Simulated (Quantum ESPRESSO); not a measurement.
# The valence band of TiS2 as photoemission sees it, part 5 of 22

Wanted: projected DOS of TiS2, weighted into photoemission and X-ray emission spectra, at several levels of theory.

Quantum ESPRESSO 7.5; DFT, PBE, plane waves, ultrasoft GBRV pseudopotentials, scalar-relativistic (the session's first sound run).

So far. Step 4 (Projected DOS and spectra): The DOS is smeared over a finite mesh, so a small value at the Fermi level depends on both. At the Fermi level the DOS is 0.43 states/eV a cell, and on the broadened curves Ti 3d holds 48 % of the total there. Step 5 (The base run: bands): Of the bands kept, 3 cross the Fermi level on this path.

The database entry behind the starting cell is an old determination (1949), so it need not match the best structure at ambient conditions.

### 6. With a Hubbard U: self-consistent run

This step: DFT, PBE+U, plane waves, ultrasoft GBRV pseudopotentials, scalar-relativistic (Quantum ESPRESSO 7.5).

Semilocal functionals spread d and f electrons too much; a Hubbard U localises them.

The input, scf.in:

```
&control
  calculation = 'scf'
  prefix = 'pes'
  outdir = './tmp'
  pseudo_dir = './pp'
  tprnfor = .true.
  tstress = .true.
/
&system
  ibrav = 0
  nat = 3
  ntyp = 2
  ecutwfc = 40.0
  ecutrho = 200.0
  occupations = 'smearing'
  nbnd = 22
  smearing = 'fd'
  degauss = 0.00147
/
&electrons
  conv_thr = 1.8e-08
  mixing_beta = 0.5
  electron_maxstep = 120
/
ATOMIC_SPECIES
Ti 47.8670 ti_pbe_v1.4.uspp.F.UPF
S 32.0600 s_pbe_v1.4.uspp.F.UPF
CELL_PARAMETERS angstrom
 3.412000000 0.000000000 0.000000000
 -1.706000000 2.954878678 0.000000000
 0.000000000 0.000000000 5.695000000
ATOMIC_POSITIONS crystal
Ti 0.000000000 0.000000000 0.000000000
S 0.666666667 0.333333333 0.750000000
S 0.333333333 0.666666667 0.250000000
K_POINTS automatic
12 12 6 0 0 0
HUBBARD (ortho-atomic)
U Ti-3d 4
```

Launch:

```console
$ OMP_NUM_THREADS=1 mpirun -n 4 pw.x -nk 4 -in scf.in > scf.out
```

What it wrote:

```text
[banner, memory and clock lines left out]
Program PWSCF v.7.5 starts

          URL

     Message from routine setup:
     using ibrav=0 with symmetry is DISCOURAGED, use correct ibrav instead

     G-vector sticks info

     bravais-lattice index     =            0
     lattice parameter (alat)  =       6.4477  a.u.
     unit-cell volume          =     387.4708 (a.u.)^3
     number of atoms/cell      =            3
     number of atomic types    =            2
     number of electrons       =        24.00
     number of Kohn-Sham states=           22
     kinetic-energy cutoff     =      40.0000  Ry
     charge density cutoff     =     200.0000  Ry
     scf convergence threshold =      1.8E-08
     mixing beta               =       0.5000
     number of iterations used =            8  plain     mixing
     Exchange-correlation=  SLA  PW   PBX  PBC
                           (   1   4   3   4   0   0   0)
     Hubbard projectors: ortho-atomic
     Hubbard parameters of DFT+U (Dudarev formulation) in eV:
     U(Ti-3d) =  4.0000

     Internal variables: lda_plus_u =T, lda_plus_u_kind = 0

     Internal variables: orbital_resolved =F, hub_pot_fix =F, apply_U = F

     celldm(1)=   6.447746  celldm(2)=   0.000000  celldm(3)=   0.000000
     celldm(4)=   0.000000  celldm(5)=   0.000000  celldm(6)=   0.000000

     crystal axes: (cart. coord. in units of alat)
               a(1) = (   1.000000   0.000000   0.000000 )
               a(2) = (  -0.500000   0.866025   0.000000 )
               a(3) = (   0.000000   0.000000   1.669109 )

     reciprocal axes: (cart. coord. in units 2 pi/alat)
               b(1) = (  1.000000  0.577350 -0.000000 )
               b(2) = (  0.000000  1.154701  0.000000 )
               b(3) = (  0.000000 -0.000000  0.599122 )

     PseudoPot. # 1 for Ti read from file:
     ./pp/ti_pbe_v1.4.uspp.F.UPF
     Pseudo is Ultrasoft + core correction, Zval = 12.0
     Generated by new atomic code, or converted to UPF format
     Using radial grid of  851 points,  6 beta functions with:
                l(1) =   0
                l(2) =   0
                l(3) =   1
                l(4) =   1
                l(5) =   2
                l(6) =   2
     Q(r) pseudized with  6 coefficients,  rinner =    1.000   1.000   1.000
                                                       1.000   1.000

     PseudoPot. # 2 for S  read from file:
     ./pp/s_pbe_v1.4.uspp.F.UPF
     Pseudo is Ultrasoft + core correction, Zval =  6.0
     Generated by new atomic code, or converted to UPF format
     Using radial grid of  907 points,  6 beta functions with:
                l(1) =   0
                l(2) =   0
                l(3) =   1
                l(4) =   1
                l(5) =   2
                l(6) =   2
     Q(r) pseudized with  8 coefficients,  rinner =    1.300   1.300   1.300
                                                       1.300   1.300

     atomic species   valence    mass     pseudopotential
     Ti               12.00    47.86700     Ti( 1.00)
     S                 6.00    32.06000     S ( 1.00)

     12 Sym. Ops., with inversion, found

   Cartesian axes

     site n.     atom                  positions (alat units)
         1        Ti     tau(   1) = (   0.0000000   0.0000000   0.0000000  )
         2        S      tau(   2) = (   0.5000000   0.2886751   1.2518318  )
         3        S      tau(   3) = (  -0.0000000   0.5773503   0.4172773  )

     number of k points=   100  Fermi-Dirac smearing, width (Ry)=  0.0015

     Number of k-points >= 100: set verbosity='high' to print them.

     Dense  grid:    18571 G-vectors     FFT dimensions: (  30,  30,  50)

     Smooth grid:    13225 G-vectors     FFT dimensions: (  25,  25,  45)

     Check: negative core charge=   -0.000003

     Initial potential from superposition of free atoms

     starting charge      22.9999, renormalised to      24.0000

     negative rho (up, down):  1.953E-03 0.000E+00

     STARTING HUBBARD OCCUPATIONS:

     =================== HUBBARD OCCUPATIONS ===================
     ------------------------ ATOM    1 ------------------------
     Tr[ns(  1)] =   1.00000
     eigenvalues:
       0.100  0.100  0.100  0.100  0.100
     eigenvectors (columns):
       1.000  0.000  0.000  0.000  0.000
       0.000  1.000  0.000  0.000  0.000
       0.000  0.000  1.000  0.000  0.000
       0.000  0.000  0.000  1.000  0.000
       0.000  0.000  0.000  0.000  1.000
     occupation matrix ns (before diag.):
       0.100  0.000  0.000  0.000  0.000
       0.000  0.100  0.000  0.000  0.000
       0.000  0.000  0.100  0.000  0.000
       0.000  0.000  0.000  0.100  0.000
       0.000  0.000  0.000  0.000  0.100

     Number of occupied Hubbard levels =    1.0000

     Atomic wfc used for Hubbard projectors are orthogonalized

     Starting wfcs are   18 randomized atomic wfcs +    4 random wfcs

     per-process dynamical memory:    37.6 Mb

     Self-consistent Calculation

     iteration #  1     ecut=    40.00 Ry     beta= 0.50
     Davidson diagonalization with overlap
     ethr =  1.00E-02,  avg # of iterations =  5.5

     =================== HUBBARD OCCUPATIONS ===================
     ------------------------ ATOM    1 ------------------------
     Tr[ns(  1)] =   1.49943
     eigenvalues:
       0.087  0.096  0.096  0.235  0.235
     eigenvectors (columns):
       1.000 -0.000  0.000  0.000 -0.000
      -0.000 -0.490 -0.354  0.417  0.679
       0.000  0.354 -0.490 -0.679  0.417
      -0.000 -0.466  0.646 -0.515  0.316
[...]
occupation matrix ns (before diag.):
[...]
Number of occupied Hubbard levels =    1.4994

     negative rho (up, down):  2.094E-03 0.000E+00

     total energy              =    -167.34602691 Ry
     estimated scf accuracy    <       0.37131142 Ry

     iteration #  2     ecut=    40.00 Ry     beta= 0.50
     Davidson diagonalization with overlap
     ethr =  1.55E-03,  avg # of iterations =  2.2

     negative rho (up, down):  1.851E-03 0.000E+00

     total energy              =    -167.23453743 Ry
     estimated scf accuracy    <       1.71544232 Ry

     iteration #  3     ecut=    40.00 Ry     beta= 0.50
     Davidson diagonalization with overlap
     ethr =  1.55E-03,  avg # of iterations =  1.3

     negative rho (up, down):  1.807E-03 0.000E+00

     total energy              =    -167.48140829 Ry
     estimated scf accuracy    <       0.11252422 Ry

     iteration #  4     ecut=    40.00 Ry     beta= 0.50
     Davidson diagonalization with overlap
     ethr =  4.69E-04,  avg # of iterations =  1.4

     negative rho (up, down):  1.746E-03 0.000E+00

     total energy              =    -167.49167279 Ry
     estimated scf accuracy    <       0.00654736 Ry

     iteration #  5     ecut=    40.00 Ry     beta= 0.50
     Davidson diagonalization with overlap
     ethr =  2.73E-05,  avg # of iterations =  5.5

     negative rho (up, down):  1.730E-03 0.000E+00

     total energy              =    -167.49266779 Ry
     estimated scf accuracy    <       0.00781260 Ry

     iteration #  6     ecut=    40.00 Ry     beta= 0.50
     Davidson diagonalization with overlap
     ethr =  2.73E-05,  avg # of iterations =  1.0

     negative rho (up, down):  1.726E-03 0.000E+00

     total energy              =    -167.49381417 Ry
     estimated scf accuracy    <       0.00019214 Ry

     iteration #  7     ecut=    40.00 Ry     beta= 0.50
     Davidson diagonalization with overlap
     ethr =  8.01E-07,  avg # of iterations =  4.1

     negative rho (up, down):  1.725E-03 0.000E+00

     total energy              =    -167.49384527 Ry
     estimated scf accuracy    <       0.00000301 Ry

     iteration #  8     ecut=    40.00 Ry     beta= 0.50
     Davidson diagonalization with overlap
     ethr =  1.25E-08,  avg # of iterations =  4.0

     negative rho (up, down):  1.725E-03 0.000E+00

     total energy              =    -167.49384757 Ry
     estimated scf accuracy    <       0.00000198 Ry

     iteration #  9     ecut=    40.00 Ry     beta= 0.50
     Davidson diagonalization with overlap
     ethr =  8.25E-09,  avg # of iterations =  1.0

     negative rho (up, down):  1.725E-03 0.000E+00

     total energy              =    -167.49384772 Ry
     estimated scf accuracy    <       0.00000019 Ry

     iteration # 10     ecut=    40.00 Ry     beta= 0.50
     Davidson diagonalization with overlap
     ethr =  8.01E-10,  avg # of iterations =  1.0

     negative rho (up, down):  1.726E-03 0.000E+00

     total energy              =    -167.49384773 Ry
     estimated scf accuracy    <       0.00000003 Ry

     iteration # 11     ecut=    40.00 Ry     beta= 0.50
     Davidson diagonalization with overlap
     ethr =  1.15E-10,  avg # of iterations =  1.6

     negative rho (up, down):  1.726E-03 0.000E+00

     End of self-consistent calculation

     =================== HUBBARD OCCUPATIONS ===================
     ------------------------ ATOM    1 ------------------------
     Tr[ns(  1)] =   2.13232
     eigenvalues:
[...]
eigenvectors (columns):
[...]
0.000  0.313 -0.470 -0.744  0.357
       0.000 -0.458  0.686 -0.509  0.244
       0.000  0.686  0.458  0.244  0.509
     occupation matrix ns (before diag.):
       0.103 -0.000 -0.000 -0.000 -0.000
      -0.000  0.285 -0.000  0.000  0.114
      -0.000 -0.000  0.285  0.114 -0.000
      -0.000  0.000  0.114  0.196  0.000
      -0.000  0.114 -0.000  0.000  0.196

     Number of occupied Hubbard levels =    2.1323

     Number of k-points >= 100: set verbosity='high' to print the bands.

     the Fermi energy is     8.2713 ev

!    total energy              =    -167.49384773 Ry
     estimated scf accuracy    <          1.1E-09 Ry
     smearing contrib. (-TS)   =      -0.00000000 Ry
     internal energy E=F+TS    =    -167.49384773 Ry

     The total energy is F=E-TS. E is the sum of the following terms:
     one-electron contribution =     -77.03060001 Ry
     hartree contribution      =      46.29757013 Ry
     xc contribution           =     -34.88818852 Ry
     ewald contribution        =    -102.09707467 Ry
     Hubbard energy            =       0.22444533 Ry

     convergence has been achieved in  11 iterations

     negative rho (up, down):  1.726E-03 0.000E+00

     Forces acting on atoms (cartesian axes, Ry/au):

     atom    1 type  1   force =     0.00000000   -0.00000000    0.00000000
     atom    2 type  2   force =     0.00000000   -0.00000000    0.00015820
     atom    3 type  2   force =    -0.00000000    0.00000000   -0.00015820

     Total force =     0.000224     Total SCF correction =     0.000042
     SCF correction compared to forces is large: reduce conv_thr to get better values

     Computing stress (Cartesian axis) and pressure

     negative rho (up, down):  1.726E-03 0.000E+00
          total   stress  (Ry/bohr**3)                   (kbar)     P=       42.12
   0.00032199   0.00000000   0.00000000           47.37        0.00        0.00
   0.00000000   0.00032199   0.00000000            0.00       47.37        0.00
   0.00000000   0.00000000   0.00021496            0.00        0.00       31.62

     XML data file, charge density, pseudopotentials, collected wavefunctions

                                        0.00s GPU  (    1063 calls)

     Hubbard U routines
```

Wall time 14 s (4 MPI ranks of Intel Xeon Platinum 8488C (Sapphire Rapids), shared host).

This step gave:

```yaml
free_energy: -2278.8699 eV
fermi_energy: 8.271 eV
pressure: 4.212 GPa
gap_on_the_k_mesh: 0.5256 eV
```

At this level the gap is 0.53 eV on the k-mesh of the self-consistent run, which can miss the band edges.

(Continued in part 6 of 22.)

[Logs are printed without paths, hosts, clocks, repeated set-up lines and the standing remarks that a program may print on its own settings, such as how far it seeks lower states.]

[Hosts, paths, dates, database ids (printed as entryN), source tags and the programs' standing remarks are cut or masked in the printed files.]

[Maps of the electrostatic potential energy from the unnamed code leave out the sawtooth potential of an applied field or a dipole correction, so their vacuum need not be flat; work functions include it.]

[Peak lists hold at most the 14 tallest peaks of each spectrum; further lines can be left out.]
